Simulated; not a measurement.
# V_H (+1) in a 64-atom cell of AlH3 (Fd-3m)

Aim: the structure, spin and electronic states of V_H in AlH3 (Fd-3m) with charge +1. The model is a cell of 64 host atoms with 1 H taken out.

Main program and level: unnamed code; plane-wave PAW DFT, PBEsol; relaxation and single points of a defect supercell at fixed charge in a uniform background.

### 1. Set-up

The cell holds 63 atoms: 16 Al and 47 H. Cell: a = 9.021 Å, b = 9.021 Å, c = 9.021 Å, α = 90.0°, β = 90.0°, γ = 90.0°. It derives from AlH3 (space group Fd-3m). Nearest the centre at fractional (0.500, 0.697, 0.500): Al6 at 1.72 Å, Al16 at 1.72 Å, H63 at 2.36 Å, H47 at 2.36 Å, H41 at 2.36 Å, H57 at 2.36 Å, H20 at 2.51 Å, H33 at 2.51 Å. The cell carries charge +1.

Known beforehand: the electronic dielectric constant, 3.61, and the static one, 7.73, from a response run on this crystal (DFPT, PBEsol) at that run's own cell.

The cell's shortest repeat is 9.0 Å.

### 2. Relaxing the atoms, PBEsol

Each atom starts 0.05 Å or so off its site in a random direction: a symmetric start keeps its symmetry, and would miss off-centre moves and Jahn–Teller distortions. Forces are taken at one point at (¼, ¼, ¼). The cell holds 1 electron fewer than the neutral one, with a uniform background that keeps it neutral on the whole.

File qp1.relax/input.yaml:

```yaml
crystal:
  lattice:
    - [9.02102757, 0.0, 0.0]
    - [0.0, 9.02102757, 0.0]
    - [0.0, 0.0, 9.02102757]
  atoms:
    - { symbol: Al, position: [0.125, 0.375, 0.875] }
    - { symbol: Al, position: [0.125, 0.875, 0.375] }
    - { symbol: Al, position: [0.625, 0.375, 0.375] }
    - { symbol: Al, position: [0.625, 0.875, 0.875] }
    - { symbol: Al, position: [0.375, 0.125, 0.875] }
    - { symbol: Al, position: [0.375, 0.625, 0.375] }
    - { symbol: Al, position: [0.875, 0.125, 0.375] }
    - { symbol: Al, position: [0.875, 0.625, 0.875] }
    - { symbol: Al, position: [0.375, 0.375, 0.625] }
    - { symbol: Al, position: [0.375, 0.875, 0.125] }
    - { symbol: Al, position: [0.875, 0.375, 0.125] }
    - { symbol: Al, position: [0.875, 0.875, 0.625] }
    - { symbol: Al, position: [0.125, 0.125, 0.625] }
    - { symbol: Al, position: [0.125, 0.625, 0.125] }
    - { symbol: Al, position: [0.625, 0.125, 0.125] }
    - { symbol: Al, position: [0.625, 0.625, 0.625] }
    - { symbol: H, position: [0.0, 0.0, 0.30329928] }
    - { symbol: H, position: [0.0, 0.5, 0.80329928] }
    - { symbol: H, position: [0.5, 0.0, 0.80329928] }
    - { symbol: H, position: [0.5, 0.5, 0.30329928] }
    - { symbol: H, position: [0.0, 0.0, 0.69670072] }
    - { symbol: H, position: [0.0, 0.5, 0.19670072] }
    - { symbol: H, position: [0.5, 0.0, 0.19670072] }
    - { symbol: H, position: [0.5, 0.5, 0.69670072] }
    - { symbol: H, position: [0.0, 0.30329928, 0.0] }
    - { symbol: H, position: [0.0, 0.80329928, 0.5] }
    - { symbol: H, position: [0.5, 0.30329928, 0.5] }
    - { symbol: H, position: [0.5, 0.80329928, 0.0] }
    - { symbol: H, position: [0.0, 0.19670072, 0.5] }
    - { symbol: H, position: [0.0, 0.69670072, 0.0] }
    - { symbol: H, position: [0.5, 0.19670072, 0.0] }
    - { symbol: H, position: [0.30329928, 0.0, 0.0] }
    - { symbol: H, position: [0.30329928, 0.5, 0.5] }
    - { symbol: H, position: [0.80329928, 0.0, 0.5] }
    - { symbol: H, position: [0.80329928, 0.5, 0.0] }
    - { symbol: H, position: [0.19670072, 0.0, 0.5] }
    - { symbol: H, position: [0.19670072, 0.5, 0.0] }
    - { symbol: H, position: [0.69670072, 0.0, 0.0] }
    - { symbol: H, position: [0.69670072, 0.5, 0.5] }
    - { symbol: H, position: [0.25, 0.25, 0.94670072] }
    - { symbol: H, position: [0.25, 0.75, 0.44670072] }
    - { symbol: H, position: [0.75, 0.25, 0.44670072] }
    - { symbol: H, position: [0.75, 0.75, 0.94670072] }
    - { symbol: H, position: [0.25, 0.25, 0.55329928] }
    - { symbol: H, position: [0.25, 0.75, 0.05329928] }
    - { symbol: H, position: [0.75, 0.25, 0.05329928] }
    - { symbol: H, position: [0.75, 0.75, 0.55329928] }
    - { symbol: H, position: [0.25, 0.44670072, 0.75] }
    - { symbol: H, position: [0.25, 0.94670072, 0.25] }
    - { symbol: H, position: [0.75, 0.44670072, 0.25] }
    - { symbol: H, position: [0.75, 0.94670072, 0.75] }
    - { symbol: H, position: [0.25, 0.05329928, 0.75] }
    - { symbol: H, position: [0.25, 0.55329928, 0.25] }
    - { symbol: H, position: [0.75, 0.05329928, 0.25] }
    - { symbol: H, position: [0.75, 0.55329928, 0.75] }
    - { symbol: H, position: [0.44670072, 0.25, 0.75] }
    - { symbol: H, position: [0.44670072, 0.75, 0.25] }
    - { symbol: H, position: [0.94670072, 0.25, 0.25] }
    - { symbol: H, position: [0.94670072, 0.75, 0.75] }
    - { symbol: H, position: [0.05329928, 0.25, 0.75] }
    - { symbol: H, position: [0.05329928, 0.75, 0.25] }
    - { symbol: H, position: [0.55329928, 0.25, 0.25] }
    - { symbol: H, position: [0.55329928, 0.75, 0.75] }
  host:
    repeats: [1, 1, 1]
    atoms:
      - { symbol: Al, position: [0.125, 0.375, 0.875] }
      - { symbol: Al, position: [0.125, 0.875, 0.375] }
      # ... 62 more atoms of the perfect host
total_charge: 1
basis:
  ecutwfc: 420
  xc_grid: 2
hamiltonian:
  xc: pbesol
kpoints:
  mp_grid: { grid: [1, 1, 1], shift: [0.25, 0.25, 0.25] }
scf:
  occupations: { method: fixed }
  max_iter: 80
output:
  forces: true
  charged_corrections:
    epsilon: 3.61
    static_epsilon: 7.73
    defect_position: [0.5, 0.696701, 0.5]
relax:
  f_tol: 0.02
  max_steps: 80
  random_displacement: { amplitude: 0.05, seed: 2680 }
checkpoint:
  write: "../qp1.relax.run"
  compress: false
  write_wavefunctions: true
  write_every: 100000
```

Started as:

```console
$ dft run input.yaml --threads 4 --pin off --max-ram 7536MiB --backend cpu --events-out ev --progress --plain --runs-dir out
```

Numbers of over 12 decimals in the logs are rounded to 6 here.

The program printed:

```text
[... repeated set-up lines and file paths are left out, and long positions are rounded to six places ...]
Engine: dft, aarch64-unknown-linux-gnu
Pseudopotentials: kind: paw
Pseudopotential: Al, paw, valence charge 3, recommended cutoff 420 eV (normal), Al.paw
Pseudopotential: H, paw, valence charge 1, recommended cutoff 420 eV (normal), H.paw
Functional definition: PBEsol
  exchange = pbesol_x
  correlation = pbesol_c
Crystal: 63 atoms, lattice volume = 734.122 Å³
Basis set: ecut = 420 eV, 14363 PW (Γ), exchange–correlation on 128×128×128 points (8 copies of the dense FFT grid, shifted against one another)
Bands: 110, of which v1, the nominal top of the filled ones, is band 47 counted from 1 (46 counted from 0)
Symmetry: 1 space group operations
k-points: 1
Non-local potential: Al, projectors of the file, l = 0: 2, l = 1: 2, l = 2: 1
Non-local potential: H, projectors of the file, l = 0: 2, l = 1: 1
PAW form: soft (Blöchl's): semilocal exchange-correlation on the pseudo side does not see the compensation charge
PAW frozen core: Al, regenerated for the run's functional, and the local potential with it (the file was generated under x = pbe(κ = 0.804, μ = 0.219515), c = pbe(β = 0.066725))
PAW one-centre angular grid: Al, 110 points (default); XC on 64 Gauss nodes
PAW one-centre angular grid: H, 110 points (default); XC on 64 Gauss nodes
Initial density: superposition of atomic densities (neutral atoms scaled as one to the charged cell's electrons: chi_scale 0, normalization atom), corrected by the library's trained network
Initial wavefunctions: pseudopotential atomic-orbital guess
Functional: x = pbesol(κ = 0.804, μ = 0.123457), c = pbesol(β = 0.046)
SCF iter   1: F=—  HF=-9126.804186 eV  |F-HF|=—  |Δ(HF+E_count)|=         —  Δρ=8.15e-3  dr2=1.28e0  ethr=1.77e-3  ⟨swp⟩=5.0  Hψ=377  notcnv=0  defer=59
preconditioner: auto → Resta (q_TF=auto, 1.937 Å⁻¹)  ε∞=2.5  [insulator: Δε(μ)=1.736 eV  Ē_g=10.734 eV  n_scr=80 (ndim 8)  ℏωp=13.3 eV  f_vac=0.152  ε∞_Penn≈2.5  vacuum switching on, ρ_ref=8.4e-3 e/Å³]
SCF iter   2: F=—  HF=-9126.467455 eV  |F-HF|=—  |Δ(HF+E_count)|=   3.37e-1  Δρ=4.11e-3  dr2=1.40e-1  ethr=1.36e-3  ⟨swp⟩=2.0  Hψ=120  notcnv=0  defer=61
SCF iter   3: F=—  HF=-9126.436253 eV  |F-HF|=—  |Δ(HF+E_count)|=   3.12e-2  Δρ=1.05e-3  dr2=9.57e-3  ethr=1.49e-4  ⟨swp⟩=2.0  Hψ=82  notcnv=0  defer=61
SCF iter   4: F=—  HF=-9126.435899 eV  |F-HF|=—  |Δ(HF+E_count)|=   3.54e-4  Δρ=1.86e-4  dr2=3.26e-4  ethr=1.02e-5  ⟨swp⟩=2.0  Hψ=142  notcnv=0  defer=61
SCF iter   5: F=—  HF=-9126.436101 eV  |F-HF|=—  |Δ(HF+E_count)|=   2.02e-4  Δρ=3.73e-5  dr2=1.59e-5  ethr=3.47e-7  ⟨swp⟩=2.0  Hψ=103  notcnv=0  defer=61
SCF iter   6: F=-9126.436110 eV  HF=-9126.436109 eV  |F-HF|=7.19e-7  |Δ(HF+E_count)|=   8.23e-6  Δρ=9.66e-6  dr2=1.18e-6  ethr=1.06e-8  ⟨swp⟩=4.0  Hψ=248  notcnv=0
SCF 1 converged in 6 iterations: F = -9126.436110 eV  dr2 = 1.18e-6
  greatest PAW one-centre occupation: 0.406 electrons in one spin orbital (limit 2), on the Al atom at site 15 (counted from 0), in its partial waves of l = 0
relax step   1: F+E_penalty+E_count = -9126.43610955 eV  Δ(F+E_penalty+E_count) = +0.000e0 eV  max|allowed force component| = 1.631e0 eV/Å  Δτ_max = 0.0000 Å  (6 SCF iters, dr2 threshold 1.00e-5 eV, accepted)
[... the SCF cycles and remarks between the steps are left out from here to the last step ...]
relax step   2: F+E_penalty+E_count = -9127.81999681 eV  Δ(F+E_penalty+E_count) = -1.384e0 eV  max|allowed force component| = 5.623e-1 eV/Å  Δτ_max = 0.1947 Å  (5 SCF iters, dr2 threshold 1.00e-4 eV, accepted)
relax step   3: F+E_penalty+E_count = -9128.11596888 eV  Δ(F+E_penalty+E_count) = -2.960e-1 eV  max|allowed force component| = 3.722e-1 eV/Å  Δτ_max = 0.1937 Å  (5 SCF iters, dr2 threshold 1.98e-5 eV, accepted)
relax step   4: F+E_penalty+E_count = -9128.14926802 eV  Δ(F+E_penalty+E_count) = -3.330e-2 eV  max|allowed force component| = 5.794e-2 eV/Å  Δτ_max = 0.0543 Å  (4 SCF iters, dr2 threshold 1.65e-5 eV, accepted)
relax step   5: F+E_penalty+E_count = -9128.14987618 eV  Δ(F+E_penalty+E_count) = -6.082e-4 eV  max|allowed force component| = 4.018e-2 eV/Å  Δτ_max = 0.0301 Å  (5 SCF iters, accepted)
relax step   6: F+E_penalty+E_count = -9128.15302096 eV  Δ(F+E_penalty+E_count) = -3.145e-3 eV  max|allowed force component| = 1.621e-2 eV/Å  Δτ_max = 0.0131 Å  (5 SCF iters, accepted)
relax step   7: F+E_penalty+E_count = -9128.15310920 eV  Δ(F+E_penalty+E_count) = -8.824e-5 eV  max|allowed force component| = 4.131e-3 eV/Å  Δτ_max = 0.0043 Å  (4 SCF iters, accepted)
relax step   8: F+E_penalty+E_count = -9128.15313971 eV  Δ(F+E_penalty+E_count) = -3.050e-5 eV  max|allowed force component| = 2.595e-3 eV/Å  Δτ_max = 0.0020 Å  (3 SCF iters, accepted)
relax step   9: F+E_penalty+E_count = -9128.15318508 eV  Δ(F+E_penalty+E_count) = -4.538e-5 eV  max|allowed force component| = 2.937e-3 eV/Å  Δτ_max = 0.0053 Å  (4 SCF iters, accepted)
relax step  10: F+E_penalty+E_count = -9128.15327232 eV  Δ(F+E_penalty+E_count) = -8.724e-5 eV  max|allowed force component| = 6.031e-3 eV/Å  Δτ_max = 0.0112 Å  (5 SCF iters, accepted)
relax step  11: F+E_penalty+E_count = -9128.15391086 eV  Δ(F+E_penalty+E_count) = -6.385e-4 eV  max|allowed force component| = 5.450e-2 eV/Å  Δτ_max = 0.1237 Å  (6 SCF iters, accepted)
relax step  12: F+E_penalty+E_count = -9128.15512360 eV  Δ(F+E_penalty+E_count) = -1.213e-3 eV  max|allowed force component| = 6.718e-2 eV/Å  Δτ_max = 0.0275 Å  (4 SCF iters, dr2 threshold 2.97e-6 eV, accepted)
relax step  13: F+E_penalty+E_count = -9128.15681662 eV  Δ(F+E_penalty+E_count) = -1.693e-3 eV  max|allowed force component| = 8.401e-2 eV/Å  Δτ_max = 0.0333 Å  (4 SCF iters, dr2 threshold 4.51e-6 eV, accepted)
relax step  14: F+E_penalty+E_count = -9128.15912480 eV  Δ(F+E_penalty+E_count) = -2.308e-3 eV  max|allowed force component| = 8.453e-2 eV/Å  Δτ_max = 0.0110 Å  (3 SCF iters, dr2 threshold 7.06e-6 eV, accepted)
relax step  15: F+E_penalty+E_count = -9128.19882526 eV  Δ(F+E_penalty+E_count) = -3.970e-2 eV  max|allowed force component| = 1.282e-1 eV/Å  Δτ_max = 0.1945 Å  (5 SCF iters, dr2 threshold 7.15e-6 eV, accepted)
relax step  16: F+E_penalty+E_count = -9128.22395867 eV  Δ(F+E_penalty+E_count) = -2.513e-2 eV  max|allowed force component| = 1.978e-1 eV/Å  Δτ_max = 0.1946 Å  (5 SCF iters, dr2 threshold 1.64e-5 eV, accepted)
relax step  17: F+E_penalty+E_count = -9128.13416549 eV  Δ(F+E_penalty+E_count) = +8.979e-2 eV  max|allowed force component| = 5.575e-1 eV/Å  Δτ_max = 0.2000 Å  (5 SCF iters, dr2 threshold 3.91e-5 eV, rejected (line search))
relax step  18: F+E_penalty+E_count = -9128.23746546 eV  Δ(F+E_penalty+E_count) = -1.351e-2 eV  max|allowed force component| = 3.322e-2 eV/Å  Δτ_max = 0.0629 Å  (7 SCF iters, accepted)
relax step  19: F+E_penalty+E_count = -9128.23604972 eV  Δ(F+E_penalty+E_count) = +1.416e-3 eV  max|allowed force component| = 5.161e-2 eV/Å  Δτ_max = 0.0383 Å  (5 SCF iters, rejected (line search))
SCF iter   1: F=—  HF=-9128.239550 eV  |F-HF|=—  |Δ(HF+E_count)|=         —  Δρ=9.80e-4  dr2=5.07e-3  ethr=5.50e-5  ⟨swp⟩=5.0  Hψ=203  notcnv=0  defer=60
SCF iter   2: F=—  HF=-9128.238548 eV  |F-HF|=—  |Δ(HF+E_count)|=   1.00e-3  Δρ=4.93e-4  dr2=1.27e-3  ethr=5.39e-6  ⟨swp⟩=1.0  Hψ=118  notcnv=0  defer=60
SCF iter   3: F=—  HF=-9128.238256 eV  |F-HF|=—  |Δ(HF+E_count)|=   2.92e-4  Δρ=2.40e-5  dr2=4.95e-6  ethr=1.35e-6  ⟨swp⟩=3.0  Hψ=103  notcnv=0  defer=55
SCF iter   4: F=—  HF=-9128.238476 eV  |F-HF|=—  |Δ(HF+E_count)|=   2.21e-4  Δρ=6.57e-6  dr2=5.69e-7  ethr=5.26e-9  ⟨swp⟩=2.0  Hψ=95  notcnv=0  defer=55
SCF iter   5: F=-9128.238477 eV  HF=-9128.238477 eV  |F-HF|=3.19e-8  |Δ(HF+E_count)|=   4.77e-7  Δρ=1.31e-6  dr2=3.35e-8  ethr=1.06e-10  ⟨swp⟩=4.0  Hψ=255  notcnv=0
SCF 20 converged in 5 iterations: F = -9128.238477 eV  dr2 = 3.35e-8
relax step  20: F+E_penalty+E_count = -9128.23847673 eV  Δ(F+E_penalty+E_count) = -1.011e-3 eV  max|allowed force component| = 7.215e-3 eV/Å  Δτ_max = 0.0185 Å  (5 SCF iters, accepted)
NSCF: frozen V_eff on 1 k-points
the band table was solved once a step of the walk had ended and its energy, with any forces and stress, was formed, with the checks that follow a solve (829 applications of the Hamiltonian). They found nothing against the state; [...]
SCF converged after 5 iterations
Free energy (F): -9128.238477 eV
Harris-Foulkes:  -9128.238477 eV  (|F-HF|=3.19e-8)
Internal energy: -9128.238477 eV  (E = F + TS)
E sigma→0 (E₀):  -9128.238477 eV
Fermi energy:    -0.602013 eV
--- Per-component energies (eV) ---
  E_band       = -383.268528
  E_kinetic    = 1018.718787
  E_local      = -1575.070278  (includes V_loc(G=0)·N_el)
  E_nonlocal   = 223.873599
  E_hartree    = 516.277591
  E_xc         = -1037.336020
  E_vxc        = -996.719372  (∫ρ·V_xc dr)
  E_paw        = -7298.053731  (= ΣΔE_a)
  E_vpaw       = -86.568091  (= ΣTr[D̂ρ^β])
  E_aug_tail   = -0.058470  (compensation charges beyond the density's cutoff)
  E_ewald      = -976.896179
  E_core_change = 0.306224  (= ΣΔE_core)
  E_smearing   = -0.000000  (= −TS)
  E_closure    = 0.000000  (closes the sum)
  E_deformation_potential = 7.411667  (in the stress; not in F)
  Σ components = -9128.238477   (vs F -9128.238477, Δ=0.00e0)
--- Forces (eV/Å), atoms counted from 1 ---
  atom   1  Al    -0.00206070    -0.00049430    -0.00018755
  atom   2  Al    -0.00378257     0.00145863    -0.00214323
  [... 3 atoms left out ...]
  atom   6  Al     0.00186479    -0.00714023     0.00145846
  [... 9 atoms left out ...]
  atom  16  Al     0.00078757    -0.00313511    -0.00108294
  [... 3 atoms left out ...]
  atom  20  H     -0.00210270    -0.00593105    -0.00217313
  [... 3 atoms left out ...]
  atom  24  H     -0.00206644    -0.00414879     0.00100107
  [... 8 atoms left out ...]
  atom  33  H     -0.00255299     0.00031620    -0.00376246
  [... 5 atoms left out ...]
  atom  39  H      0.00334040    -0.00149409     0.00239226
  [... 1 atom left out ...]
  atom  41  H     -0.00108686    -0.00104046    -0.00062216
  [... 5 atoms left out ...]
  atom  47  H     -0.00160537    -0.00118558     0.00366262
  [... 9 atoms left out ...]
  atom  57  H     -0.00186582     0.00103507     0.00150116
  [... 5 atoms left out ...]
  atom  63  H      0.00370688    -0.00224896    -0.00224860
  max |Σ_I F_I| component: 1.11e-4 eV/Å
--- Charged-cell corrections in eV (Makov–Payne, q = +1.000 e, ε = 7.730) ---
  F (periodic)     = -9128.238477  (uncorrected; the corrections below are reported, never added to it)
  E_corr1          = +0.292948  (monopole, q²α_M/2εL)
  F Makov-Payne    = -9127.945528  (F + E_corr1; no measured alignment; for a localised charge, not one spread in a band: unchecked)
  no potential alignment in this run, which stands beside a crystal: run the host's input off dft write-host-input, and read the two finished runs by dft place-levels (neither reads a slab, a wire or a sheet, whose cell leaves a vacuum)
--- Band table (eV) ---
  k-point 0: bands = ["-8.9205", "-8.4611", "-8.3725", "-8.3022", [... 102 left out ...] "9.4315", "9.5347", "9.5847", "9.6716"]
--- Relaxed structure (20 steps of the walk, 18 accepted, 0 SCFs on fresh bases) ---
  F+E_penalty+E_count = -9128.23847673 eV   max|allowed force component| = 7.215e-3 eV/Å
  atoms:
    - { symbol: Al, position: [0.119070, 0.376491, 0.867487] }
    - { symbol: Al, position: [0.127616, 0.870812, 0.377411] }
    [... 3 atoms left out ...]
    - { symbol: Al, position: [0.357756, 0.613550, 0.355141] }
    [... 9 atoms left out ...]
    - { symbol: Al, position: [0.643810, 0.613447, 0.643517] }
    [... 3 atoms left out ...]
    - { symbol: H, position: [0.529108, 0.540103, 0.361438] }
    [... 3 atoms left out ...]
    - { symbol: H, position: [0.472038, 0.539228, 0.638936] }
    [... 8 atoms left out ...]
    - { symbol: H, position: [0.284833, 0.481801, 0.471189] }
    [... 5 atoms left out ...]
    - { symbol: H, position: [0.716873, 0.481386, 0.527161] }
    [... 1 atom left out ...]
    - { symbol: H, position: [0.264876, 0.743460, 0.451831] }
    [... 5 atoms left out ...]
    - { symbol: H, position: [0.735458, 0.744563, 0.545703] }
    [... 9 atoms left out ...]
    - { symbol: H, position: [0.443102, 0.750285, 0.250455] }
    [... 5 atoms left out ...]
    - { symbol: H, position: [0.557721, 0.750634, 0.748106] }
```

It took 42 s on 4 threads of Arm Neoverse V1, shared host; peak memory 0.77 GiB; 2.6 min of CPU time.

The steps of the relaxation:

| step | energy less that of the first step (eV) | largest force component (eV/Å) |
| --- | --- | --- |
| 1 | 0.0000 | 1.6306 |
| 2 | -1.3839 | 0.5623 |
| 3 | -1.6799 | 0.3722 |
| 4 | -1.7132 | 0.0579 |
| 5 | -1.7138 | 0.0402 |
| 6 | -1.7169 | 0.0162 |
| 7 | -1.7170 | 0.0041 |
| 8 | -1.7170 | 0.0026 |
| 9 | -1.7171 | 0.0029 |
| 10 | -1.7172 | 0.0060 |
| 11 | -1.7178 | 0.0545 |
| 12 | -1.7190 | 0.0672 |
| 13 | -1.7207 | 0.0840 |
| 14 | -1.7230 | 0.0845 |
| 15 | -1.7627 | 0.1282 |
| 16 | -1.7878 | 0.1978 |
| 17 | -1.6981 | 0.5575 |
| 18 | -1.8014 | 0.0332 |
| 19 | -1.7999 | 0.0516 |
| 20 | -1.8024 | 0.0072 |

Relaxation steps 17, 19 were tried and not accepted.

The atoms that moved most (Å, from the sites as typed, ahead of the random displacement, the mean shift of all atoms taken out):

| atom | dx | dy | dz | length |
| --- | --- | --- | --- | --- |
| H20 | 0.256 | 0.356 | 0.532 | 0.689 |
| H24 | -0.258 | 0.348 | -0.514 | 0.672 |
| H55 | -0.143 | -0.158 | 0.303 | 0.370 |
| H53 | 0.146 | -0.149 | -0.303 | 0.368 |
| H39 | 0.176 | -0.174 | 0.252 | 0.353 |
| H33 | -0.173 | -0.170 | -0.253 | 0.350 |
| Al16 | 0.164 | -0.110 | 0.174 | 0.263 |
| Al6 | -0.162 | -0.109 | -0.172 | 0.260 |

The largest force component ends at 0.0072 eV/Å, within the tolerance of 0.02 eV/Å. The energy fell by 1.80 eV, counted from the randomly displaced start.

Neighbours of the ideal centre at the end:

| atom | distance (Å) |
| --- | --- |
| H20 | 1.904 |
| H24 | 1.911 |
| Al6 | 1.979 |
| Al16 | 1.981 |
| H41 | 2.206 |
| H47 | 2.206 |
| H63 | 2.349 |
| H57 | 2.359 |

(Part 1 of 2 ends here.)

[Logs are printed without paths, hosts, clocks, repeated set-up lines and the standing remarks that a program may print on its own settings, such as how far it seeks lower states.]

[Hosts, paths, dates, database ids (printed as entryN), source tags and the programs' standing remarks are cut or masked in the printed files.]

[A defect's name tells the site on which it was built; relaxed atoms can leave that site.]

[For some hosts the program warned that the k-mesh of the response run may be too coarse for force constants and the static dielectric constant; such warnings are not shown here.]
